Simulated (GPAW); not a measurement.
## Collinear magnetic orders of CrB2 with GPAW

Does CrB2 prefer parallel or opposed moments, or none?

Calculated with GPAW 26.7.0; PBE; plane waves with GPAW's PAW setups, scalar-relativistic.

**1. The starting structure**

The structure is hexagonal, space group P6/mmm (No. 191). Conventional cell: a = 2.970 Å, b = 2.970 Å, c = 3.070 Å, α = 90.00°, β = 90.00°, γ = 120.00°. Cr has 12 B at 2.30 Å nearest. Nearest to B lie 3 B at 1.71 Å and 6 Cr at 2.30 Å. Farther neighbours are not listed.

As a file:

```cif
data_structure
_symmetry_space_group_name_H-M 'P 1'
_symmetry_Int_Tables_number 1
_cell_length_a 2.9700
_cell_length_b 2.9700
_cell_length_c 3.0700
_cell_angle_alpha 90.000
_cell_angle_beta 90.000
_cell_angle_gamma 120.000
_cell_volume 23.45
loop_
_atom_site_label
_atom_site_type_symbol
_atom_site_fract_x
_atom_site_fract_y
_atom_site_fract_z
_atom_site_occupancy
Cr1 Cr 0.00000 0.00000 0.00000 1
B2 B 0.33333 0.66667 0.50000 1
B3 B 0.66667 0.33333 0.50000 1
```

**2. Order 1, typed as ferro +**

The parallel start comes first: it fits the smallest cell, keeps the most symmetry and shows whether parallel moments form.

Input file order1.py:

```python
import json
import numpy as np
from ase import Atoms
from ase.parallel import paropen, parprint
from gpaw import GPAW

atoms = Atoms(['Cr', 'B', 'B'],
    cell=[[2.97, 0.0, 0.0],
         [-1.485, 2.57209545, 0.0],
         [0.0, 0.0, 3.07]],
    scaled_positions=[[0.0, 0.0, 0.0],
         [0.33333333, 0.66666667, 0.5],
         [0.66666667, 0.33333333, 0.5]],
    pbc=True,
    magmoms=[2.5, 0.0, 0.0])
atoms.calc = GPAW(mode={'name': 'pw', 'ecut': 700},
    xc='PBE',
    kpts={'size': (14, 14, 12), 'gamma': True},
    occupations={'name': 'fermi-dirac', 'width': 0.05},
    convergence={'density': 1e-05, 'energy': 1e-05},
    maxiter=200,
    symmetry={'tolerance': 1e-4},
    txt='order1.txt')
e = atoms.get_potential_energy(force_consistent=True)
res = {'free_energy': e, 'energy_sigma0': atoms.get_potential_energy(), 'fermi_energy': atoms.calc.get_fermi_level()}
res['moments'] = atoms.get_magnetic_moments().tolist()
res['total'] = atoms.get_magnetic_moment()
parprint('site moments (muB):', np.round(res['moments'], 3))
parprint(f"total moment: {res['total']:.3f} muB")
parprint(f'free energy: {e:.6f} eV')
atoms.calc.write('order1.gpw')
with paropen('results.json', 'w') as f:
    json.dump(res, f)
```

Run with:

```bash
$ OMP_NUM_THREADS=1 mpirun -n 4 gpaw python order1.py > order1.log
```

Numbers of over 12 decimals in the logs are rounded to 6 here.

The program printed:

```text
site moments (muB): [ 1.324 -0.01  -0.01 ]
total moment: 1.340 muB
free energy: -23.843925 eV

--- order1.txt ---
Input parameters:
  mode=PW(ecut=700),
  convergence={'density': 1e-05, 'energy': 1e-05},
  kpts=MonkhorstPack(size=(14, 14, 12), gamma=True),
  maxiter=200,
  occupations=Occupations(name='fermi-dirac', width=0.05),
  symmetry=Symmetry(tolerance=0.0001),
  xc=XC(name='PBE')

Diagonalizing LCAO Hamiltonian
Converting LCAO to pw mode

        B
           B

       Cr

Atoms  # Å, Bohr magnetons
|   | symbol |         x |        y |        z |    initial magnetic moments |
|---|--------|-----------|----------|----------|-----------------------------|
| 0 |     Cr |  0.000000 | 0.000000 | 0.000000 | ( 0.0000,  0.0000,  2.5000) |
| 1 |      B | -0.000000 | 1.714730 | 1.535000 | ( 0.0000,  0.0000,  0.0000) |
| 2 |      B |  1.485000 | 0.857365 | 1.535000 | ( 0.0000,  0.0000,  0.0000) |

Unit cell  # Å
| periodic |         x |        y |        z |  lengths |     angles |
|----------|-----------|----------|----------|----------|------------|
|      yes |  2.970000 | 0.000000 | 0.000000 | 2.970000 |  90.000000 |
|      yes | -1.485000 | 2.572095 | 0.000000 | 2.970000 |  90.000000 |
|      yes |  0.000000 | 0.000000 | 3.070000 | 3.070000 | 120.000000 |

Number of symmetries: 24

BZ-sampling:
  Number of BZ points: 2352
  Number of IBZ points: 168

  Monkhorst-Pack size: [14, 14, 12]
  Monkhorst-Pack shift: [0.035714, 0.035714, 0.041667]

K-points  # in reciprocal-cell coordinates
|     |                                coordinates |     weight |
|-----|--------------------------------------------|------------|
|   0 | (  0.00000000,   0.00000000,  -0.00000000) | 0.00042517 |
|   1 | (  0.00000000,   0.00000000,   0.08333333) | 0.00085034 |
|   2 | (  0.00000000,   0.00000000,   0.16666667) | 0.00085034 |
|   3 | (  0.00000000,   0.00000000,   0.25000000) | 0.00085034 |
|   4 | (  0.00000000,   0.00000000,   0.33333333) | 0.00085034 |
|   5 | (  0.00000000,   0.00000000,   0.41666667) | 0.00085034 |
|   6 | (  0.00000000,   0.00000000,   0.50000000) | 0.00042517 |
|   7 | (  0.07142857,   0.00000000,  -0.00000000) | 0.00255102 |
|   8 | (  0.07142857,   0.00000000,   0.08333333) | 0.00510204 |
|   9 | (  0.07142857,   0.00000000,   0.16666667) | 0.00510204 |
| ... |                                            |            |
| 167 | (  0.50000000,   0.50000000,   0.50000000) | 0.00127551 |

Plane wave coefficients: 1006
Cutoff: 700.0 eV

Spin-components: 2 (collinear spins)
Bands:           13
Projectors:      16
Spin-degeneracy: 1
Datatype:        complex128

Parallelization:
  kpt:    4
  domain: 1
  band:   1

Density:
  Valence electrons: 12.0
  Components: 2
  Grid points: [20 20 20]
  Charge: 0.0  # |e|

Potential:
  Grid points: [20 20 20]

species:
  Cr:
    name:    Chromium
    Z:       24.0
    valence: 6
    core:    18
    charge:  0.0  # [|e|]
    compensation charges:
      type: gauss
      rc: 0.35  # [Å]
      lmax: 2
    cutoffs:
      filter: 2.14  # [Å]
      core: 3.04  # [Å]
    projectors
    | kind |    occ | energy [eV] | rcut [Å] |
    |------|--------|-------------|----------|
    |   4s |  1.000 |      -4.007 |    1.164 |
    |   4p |  0.000 |      -0.989 |    1.217 |
    |   3d |  5.000 |      -2.913 |    1.111 |
    |    s |        |      23.205 |    1.164 |
    |    p |        |      26.223 |    1.217 |
    |    d |        |      24.299 |    1.111 |

    Using partial waves for Cr as LCAO basis

  B:
    name:    Boron
    Z:       5.0
    valence: 3
    core:    2
    charge:  0.0  # [|e|]
    compensation charges:
      type: gauss
      rc: 0.20  # [Å]
      lmax: 2
    cutoffs:
      filter: 1.14  # [Å]
      core: 1.38  # [Å]
    projectors
    | kind |    occ | energy [eV] | rcut [Å] |
    |------|--------|-------------|----------|
    |   2s |  2.000 |      -9.443 |    0.635 |
    |   2p |  1.000 |      -3.606 |    0.635 |
    |    s |        |      17.768 |    0.635 |
    |    p |        |      23.605 |    0.635 |
    |    d |        |       0.000 |    0.635 |

    Using partial waves for B as LCAO basis

Reference energy: -29921.356584  # eV

eigensolver:
  PPCG
  Converge bands: occupied
  niter=2

density mixing:
  MSR1-Mixer
  Pratt-step length: 0.05
  Maximum mixing coefficient: 0.75
  Old densities: 10
  SVD Regularization: 0.005
  Good broyden scale: 1.0
  Trust region scale: 1.0
  Backstep threshold: 4.0
  History deletion threshold: 6.0
  Fourier metric: weight=20.0, sigma=0.015

occupation numbers:
  Fermi-Dirac:
    width: 0.0500  # eV

poisson solver:
  ecut: 5600.0  # eV

xc functional:
  name: PBE with 2 nearest neighbor stencil

convergence criteria:
- Maximum integral of absolute [dens]ity change: 1e-05 electrons / valence electron
- Maximum [total energy] change in last 3 cyles: 1e-05 eV / valence electron
- Maximum integral of absolute [eigenst]ate change: 4e-08 eV^2 / valence electron
maximum number of iterations: 200

SCF iterations
|iter     |      energy | eigst |  dens |  magmom |
|---------|-------------|-------|-------|---------|
|iter:   1|       0s |  -24.363314 | +0.32 |       |  +2.4922|
|iter:   2|       2s |  -24.098133 | -1.53 | -0.67 |  +2.4432|
|iter:   3|       3s |  -23.769095 | -1.44 | -0.74 |  +2.1837|
|iter:   4|       5s |  -23.781963 | -2.36 | -1.03 |  +2.0209|
|iter:   5|       7s |  -23.823147 | -2.35 | -1.20 |  +1.6988|
|iter:   6|       9s |  -23.830427 | -3.17 | -1.68 |  +1.5922|
|iter:   7|      10s |  -23.833772 | -3.40 | -1.96 |  +1.4668|
|iter:   8|      12s |  -23.834286 | -4.00 | -2.39 |  +1.3858|
|iter:   9|      14s |  -23.834874 | -4.16 | -2.33 |  +1.3496|
|iter:  10|      16s |  -23.834989 | -4.76 | -2.77 |  +1.3358|
|iter:  11|      17s |  -23.835021 | -5.41 | -3.19 |  +1.3397|
|iter:  12|      19s |  -23.835023c| -6.63 | -3.79 |  +1.3401|
|iter:  13|      21s |  -23.835024c| -7.51c| -4.31 |  +1.3400|
|iter:  14|      22s |  -23.835024c| -7.80c| -4.88 |  +1.3401|
|iter:  15|      23s |  -23.835024c| -8.31c| -5.32c|  +1.3401|

Converged in 15 steps
Energy contributions relative to reference atoms: (reference = -29921.356584)

Energy contributions:
  Kinetic:          -1.921256
  Coulomb:          -0.807862
  Zero:              0.248356
  External:          0.000000
  Xc:              -21.345361
  Entropy:          -0.017802
  Spinorbit:         0.000000
  ----------------------------
  Free energy:     -23.843925
  Extrapolated:    -23.835024

dipole moment: (-3.629884, -6.287144, -7.504205)  # |e|*Ang

Total magnetic moment: (0.000000, 0.000000, 1.340056)

Local magnetic moments
|        x |        y |         z |
|----------|----------|-----------|
| 0.000000 | 0.000000 |  1.324302 |  # Cr   0
| 0.000000 | 0.000000 | -0.009673 |  # B    1
| 0.000000 | 0.000000 | -0.009673 |  # B    2

Fermi level: 11.931
Eigenvalues  # (at kpt = [0.000, 0.000, -0.000])
| band index |      eig [eV] | occ [0-1] |      eig [eV] | occ [0-1] |
|------------|---------------|-----------|---------------|-----------|
|          0 |        -2.719 |     1.000 |        -2.669 |     1.000 |
|          1 |         8.153 |     1.000 |         8.646 |     1.000 |
|          2 |         8.153 |     1.000 |         8.646 |     1.000 |
|          3 |         8.258 |     1.000 |         9.250 |     1.000 |
|          4 |         9.255 |     1.000 |         9.589 |     1.000 |
|          5 |        11.476 |     1.000 |        12.432 |     0.000 |
|          6 |        11.476 |     1.000 |        12.432 |     0.000 |
|          7 |        14.005 |     0.000 |        14.757 |     0.000 |
|          8 |        14.006 |     0.000 |        14.758 |     0.000 |
|          9 |        17.273 |     0.000 |        17.344 |     0.000 |
|         10 |        17.273 |     0.000 |        17.344 |     0.000 |
|         11 |        19.355 |     0.000 |        19.263 |     0.000 |
|         12 |        19.913 |     0.000 |        20.682 |     0.000 |

No gap
No difference between direct/indirect transitions
```

The job ended after 30 s (4 MPI ranks of Arm Neoverse V1, shared host; peak memory 0.74 GiB).

Spin moment in the augmentation sphere by atom:

```tsv
atom	spin moment in the augmentation sphere (μB)
Cr1	1.32
B2	-0.01
B3	-0.01
```

This step gave:

```
magnetization : 1.340 μB
final state   : ferromagnetic
```

After 15 cycles the largest moment stands at 1.32 μB.

**3. Run 2 (antiferro q=(0,1/2,0) +-)**

An opposed order shows whether the pairs that it reverses prefer unlike signs.

This order needs a doubled cell of 6 atoms. Its mesh is chosen so that both cells sample the same points.

Input file order2.py:

```python
import json
import numpy as np
from ase import Atoms
from ase.parallel import paropen, parprint
from gpaw import GPAW

atoms = Atoms(['Cr', 'Cr', 'B', 'B', 'B', 'B'],
    cell=[[2.97, 0.0, 0.0],
         [-2.97, 5.1441909, 0.0],
         [0.0, 0.0, 3.07]],
    scaled_positions=[[0.0, 0.0, 0.0],
         [0.0, 0.5, 0.0],
         [0.33333333, 0.33333333, 0.5],
         [0.33333333, 0.83333333, 0.5],
         [0.66666667, 0.16666667, 0.5],
         [0.66666667, 0.66666667, 0.5]],
    pbc=True,
    magmoms=[2.5, -2.5, 0.0, 0.0, 0.0, 0.0])
atoms.calc = GPAW(mode={'name': 'pw', 'ecut': 700},
    xc='PBE',
    kpts={'size': (14, 7, 12), 'gamma': True},
    occupations={'name': 'fermi-dirac', 'width': 0.05},
    convergence={'density': 1e-05, 'energy': 1e-05},
    maxiter=200,
    symmetry={'tolerance': 1e-4},
    txt='order2.txt')
e = atoms.get_potential_energy(force_consistent=True)
res = {'free_energy': e, 'energy_sigma0': atoms.get_potential_energy(), 'fermi_energy': atoms.calc.get_fermi_level()}
res['moments'] = atoms.get_magnetic_moments().tolist()
res['total'] = atoms.get_magnetic_moment()
parprint('site moments (muB):', np.round(res['moments'], 3))
parprint(f"total moment: {res['total']:.3f} muB")
parprint(f'free energy: {e:.6f} eV')
atoms.calc.write('order2.gpw')
with paropen('results.json', 'w') as f:
    json.dump(res, f)
```

Run with:

```bash
$ OMP_NUM_THREADS=1 mpirun -n 4 gpaw python order2.py > order2.log
```

The program printed:

```text
site moments (muB): [ 1.37  -1.37   0.004 -0.004 -0.004  0.004]
total moment: -0.000 muB
free energy: -47.774785 eV

--- order2.txt ---
Input parameters:
  mode=PW(ecut=700),
  convergence={'density': 1e-05, 'energy': 1e-05},
  kpts=MonkhorstPack(size=(14, 7, 12), gamma=True),
  maxiter=200,
  occupations=Occupations(name='fermi-dirac', width=0.05),
  symmetry=Symmetry(tolerance=0.0001),
  xc=XC(name='PBE')

Diagonalizing LCAO Hamiltonian
Converting LCAO to pw mode

          B  B
            B
               B
         Cr
           Cr

Atoms  # Å, Bohr magnetons
|   | symbol |         x |        y |        z |    initial magnetic moments |
|---|--------|-----------|----------|----------|-----------------------------|
| 0 |     Cr |  0.000000 | 0.000000 | 0.000000 | ( 0.0000,  0.0000,  2.5000) |
| 1 |     Cr | -1.485000 | 2.572095 | 0.000000 | ( 0.0000,  0.0000, -2.5000) |
| 2 |      B |  0.000000 | 1.714730 | 1.535000 | ( 0.0000,  0.0000,  0.0000) |
| 3 |      B | -1.485000 | 4.286826 | 1.535000 | ( 0.0000,  0.0000,  0.0000) |
| 4 |      B |  1.485000 | 0.857365 | 1.535000 | ( 0.0000,  0.0000,  0.0000) |
| 5 |      B | -0.000000 | 3.429461 | 1.535000 | ( 0.0000,  0.0000,  0.0000) |

Unit cell  # Å
| periodic |         x |        y |        z |  lengths |     angles |
|----------|-----------|----------|----------|----------|------------|
|      yes |  2.970000 | 0.000000 | 0.000000 | 2.970000 |  90.000000 |
|      yes | -2.970000 | 5.144191 | 0.000000 | 5.940000 |  90.000000 |
|      yes |  0.000000 | 0.000000 | 3.070000 | 3.070000 | 120.000000 |

Number of symmetries: 4

BZ-sampling:
  Number of BZ points: 1176
  Number of IBZ points: 350

  Monkhorst-Pack size: [14, 7, 12]
  Monkhorst-Pack shift: [0.035714, 0.0, 0.041667]

Plane wave coefficients: 1996
Cutoff: 700.0 eV

Spin-components: 2 (collinear spins)
Bands:           19
Projectors:      32
Spin-degeneracy: 1
Datatype:        complex128

Parallelization:
  kpt:    4
  domain: 1
  band:   1

Density:
  Valence electrons: 24.0
  Components: 2
  Grid points: [20 40 20]
  Charge: 0.0  # |e|

Potential:
  Grid points: [20 40 20]

[... setups left out ...]
Reference energy: -59842.713168  # eV

eigensolver:
  PPCG
  Converge bands: occupied
  niter=2

density mixing:
  MSR1-Mixer
  Pratt-step length: 0.05
  Maximum mixing coefficient: 0.75
  Old densities: 10
  SVD Regularization: 0.005
  Good broyden scale: 1.0
  Trust region scale: 1.0
  Backstep threshold: 4.0
  History deletion threshold: 6.0
  Fourier metric: weight=20.0, sigma=0.015

occupation numbers:
  Fermi-Dirac:
    width: 0.0500  # eV

poisson solver:
  ecut: 5600.0  # eV

xc functional:
  name: PBE with 2 nearest neighbor stencil

convergence criteria:
- Maximum integral of absolute [dens]ity change: 1e-05 electrons / valence electron
- Maximum [total energy] change in last 3 cyles: 1e-05 eV / valence electron
- Maximum integral of absolute [eigenst]ate change: 4e-08 eV^2 / valence electron
maximum number of iterations: 200

SCF iterations
|iter     |      energy | eigst |  dens |  magmom |
|---------|-------------|-------|-------|---------|
|iter:   1|       0s |  -48.935026 | +0.43 |       |  +0.0000|
|iter:   2|      11s |  -48.412744 | -1.32 | -0.74 |  +0.0000|
|iter:   3|      22s |  -47.681804 | -0.63 | -0.81 |  -0.0000|
|iter:   4|      32s |  -47.682065 | -1.66 | -1.14 |  +0.0000|
|iter:   5|      43s |  -47.740431 | -2.18 | -1.31 |  -0.0000|
|iter:   6|      53s |  -47.754722 | -2.86 | -1.76 |  +0.0000|
|iter:   7|      64s |  -47.760798 | -3.15 | -2.06 |  -0.0000|
|iter:   8|      75s |  -47.761571 | -3.77 | -2.48 |  +0.0000|
|iter:   9|      85s |  -47.761724 | -4.19 | -2.59 |  -0.0000|
|iter:  10|      96s |  -47.761763c| -4.99 | -3.19 |  +0.0000|
|iter:  11|     107s |  -47.761766c| -5.57 | -3.64 |  -0.0000|
|iter:  12|     117s |  -47.761766c| -6.36 | -3.69 |  +0.0000|
|iter:  13|     128s |  -47.761762c| -6.76 | -4.00 |  -0.0000|
|iter:  14|     139s |  -47.761761c| -7.52c| -4.66 |  -0.0000|
|iter:  15|     145s |  -47.761761c| -7.78c| -4.96 |  -0.0000|
|iter:  16|     150s |  -47.761761c| -8.14c| -5.21c|  -0.0000|

Converged in 16 steps
Energy contributions relative to reference atoms: (reference = -59842.713168)

Energy contributions:
  Kinetic:          -3.678384
  Coulomb:          -1.746901
  Zero:              0.495872
  External:          0.000000
  Xc:              -42.819324
  Entropy:          -0.026049
  Spinorbit:         0.000000
  ----------------------------
  Free energy:     -47.774785
  Extrapolated:    -47.761761

dipole moment: (-7.260399, -12.575325, -15.009681)  # |e|*Ang

Total magnetic moment: (0.000000, 0.000000, -0.000004)

Local magnetic moments
|        x |        y |         z |
|----------|----------|-----------|
| 0.000000 | 0.000000 |  1.370064 |  # Cr   0
| 0.000000 | 0.000000 | -1.370070 |  # Cr   1
| 0.000000 | 0.000000 |  0.004264 |  # B    2
| 0.000000 | 0.000000 | -0.004263 |  # B    3
| 0.000000 | 0.000000 | -0.004263 |  # B    4
| 0.000000 | 0.000000 |  0.004264 |  # B    5

Fermi level: 12.001
Eigenvalues  # (at kpt = [0.000, 0.000, -0.000])
| band index |      eig [eV] | occ [0-1] |      eig [eV] | occ [0-1] |
|------------|---------------|-----------|---------------|-----------|
|          0 |        -2.683 |     1.000 |        -2.683 |     1.000 |
|        ... |               |           |               |           |
|          4 |         8.118 |     1.000 |         8.118 |     1.000 |
|          5 |         8.195 |     1.000 |         8.195 |     1.000 |
|          6 |         8.359 |     1.000 |         8.359 |     1.000 |
|          7 |         8.473 |     1.000 |         8.473 |     1.000 |
|          8 |         9.259 |     1.000 |         9.259 |     1.000 |
|          9 |         9.316 |     1.000 |         9.316 |     1.000 |
|         10 |        11.308 |     1.000 |        11.308 |     1.000 |
|         11 |        11.933 |     0.794 |        11.933 |     0.794 |
|         12 |        12.278 |     0.004 |        12.278 |     0.004 |
|         13 |        12.379 |     0.001 |        12.379 |     0.001 |
|         14 |        13.094 |     0.000 |        13.094 |     0.000 |
|         15 |        14.426 |     0.000 |        14.426 |     0.000 |
|         16 |        14.532 |     0.000 |        14.532 |     0.000 |
|         17 |        15.453 |     0.000 |        15.453 |     0.000 |
|         18 |        17.883 |     0.000 |        17.883 |     0.000 |

No gap
No difference between direct/indirect transitions
```

Run time: 2.9 min. Hardware: 4 MPI ranks; peak memory 1.4 GiB.

Spin moment in the augmentation sphere by atom:

```tsv
atom	spin moment in the augmentation sphere (μB)
Cr1	1.37
Cr2	-1.37
B3	0.00
B4	0.00
B5	0.00
B6	0.00
```

This step gave:

```yaml
magnetization: 0 μB
final_state: antiferromagnetic
```

It lies 43.5 meV a seeded atom under the first start, and its largest moment is 1.37 μB against 1.32 μB.

**4. Start 3: antiferro q=(0,1/2,1/2) +-**

Another pattern of signs weighs the neighbour shells otherwise.

This order needs a doubled cell of 6 atoms. Its mesh is not equivalent to the first one.

order3.py is the script of step 3 with these lines changed:

```diff
@@ -9,9 +9,9 @@
          [-2.97, 5.1441909, 0.0],
-         [0.0, 0.0, 3.07]],
+         [-1.485, 2.57209545, 3.07]],
     scaled_positions=[[0.0, 0.0, 0.0],
          [0.0, 0.5, 0.0],
-         [0.33333333, 0.33333333, 0.5],
-         [0.33333333, 0.83333333, 0.5],
-         [0.66666667, 0.16666667, 0.5],
-         [0.66666667, 0.66666667, 0.5]],
+         [0.33333333, 0.08333333, 0.5],
+         [0.33333333, 0.58333333, 0.5],
+         [0.66666667, 0.91666667, 0.5],
+         [0.66666667, 0.41666667, 0.5]],
     pbc=True,
@@ -20,3 +20,3 @@
     xc='PBE',
-    kpts={'size': (14, 7, 12), 'gamma': True},
+    kpts={'size': (14, 14, 14), 'gamma': True},
     occupations={'name': 'fermi-dirac', 'width': 0.05},
@@ -25,3 +25,3 @@
     symmetry={'tolerance': 1e-4},
-    txt='order2.txt')
+    txt='order3.txt')
 e = atoms.get_potential_energy(force_consistent=True)
@@ -33,3 +33,3 @@
 parprint(f'free energy: {e:.6f} eV')
-atoms.calc.write('order2.gpw')
+atoms.calc.write('order3.gpw')
 with paropen('results.json', 'w') as f:
```

Run with:

```bash
$ OMP_NUM_THREADS=1 mpirun -n 4 gpaw python order3.py > order3.log
```

The program printed:

```text
UserWarning: Initial realspace grid (20,40,27) inconsistent with symmetries.
UserWarning: Using symmetrized grid: (20,40,40).

UserWarning: Initial realspace grid (20,40,27) inconsistent with symmetries.
UserWarning: Using symmetrized grid: (20,40,40).

UserWarning: Initial realspace grid (20,40,27) inconsistent with symmetries.
UserWarning: Using symmetrized grid: (20,40,40).

[...]
|          6 |         8.383 |     1.000 |         8.383 |     1.000 |
|          7 |         8.469 |     1.000 |         8.469 |     1.000 |
[...]
|         15 |        14.573 |     0.000 |        14.573 |     0.000 |
|         16 |        14.581 |     0.000 |        14.581 |     0.000 |
|         17 |        14.963 |     0.000 |        14.963 |     0.000 |
|         18 |        15.866 |     0.000 |        15.866 |     0.000 |

No gap
No difference between direct/indirect transitions

[key lines of the parts left out:]
Free energy:     -47.675597
Converged in 16 steps
dipole moment: (-0.000016, -25.139495, -15.003007)  # |e|*Ang
Fermi level: 12.072
```

It took 9.9 min on 4 MPI ranks; peak memory 2.2 GiB; 39 min of CPU time.

Spin moment in the augmentation sphere by atom:

```tsv
atom	spin moment in the augmentation sphere (μB)
Cr1	1.50
Cr2	-1.50
B3	0.00
B4	0.00
B5	0.00
B6	0.00
```

This step gave:

```
magnetization : 0 μB
final state   : antiferromagnetic
```

It lies 6.13 meV a seeded atom over the first start, and its largest moment is 1.50 μB against 1.32 μB.

[end of part 1 of 2]

[Logs and program files are shortened in this print: banners, set-up blocks, solver, clock and traceback lines can be left out without a mark of their own.]

[Logs are printed without paths, hosts, clocks, repeated set-up lines and the standing remarks that a program may print on its own settings, such as how far it seeks lower states.]

[Hosts, paths, dates, database ids (printed as entryN), source tags and the programs' standing remarks are cut or masked in the printed files.]

[Where a cell is said to come from a database of computed structures, the database is the Materials Project.]
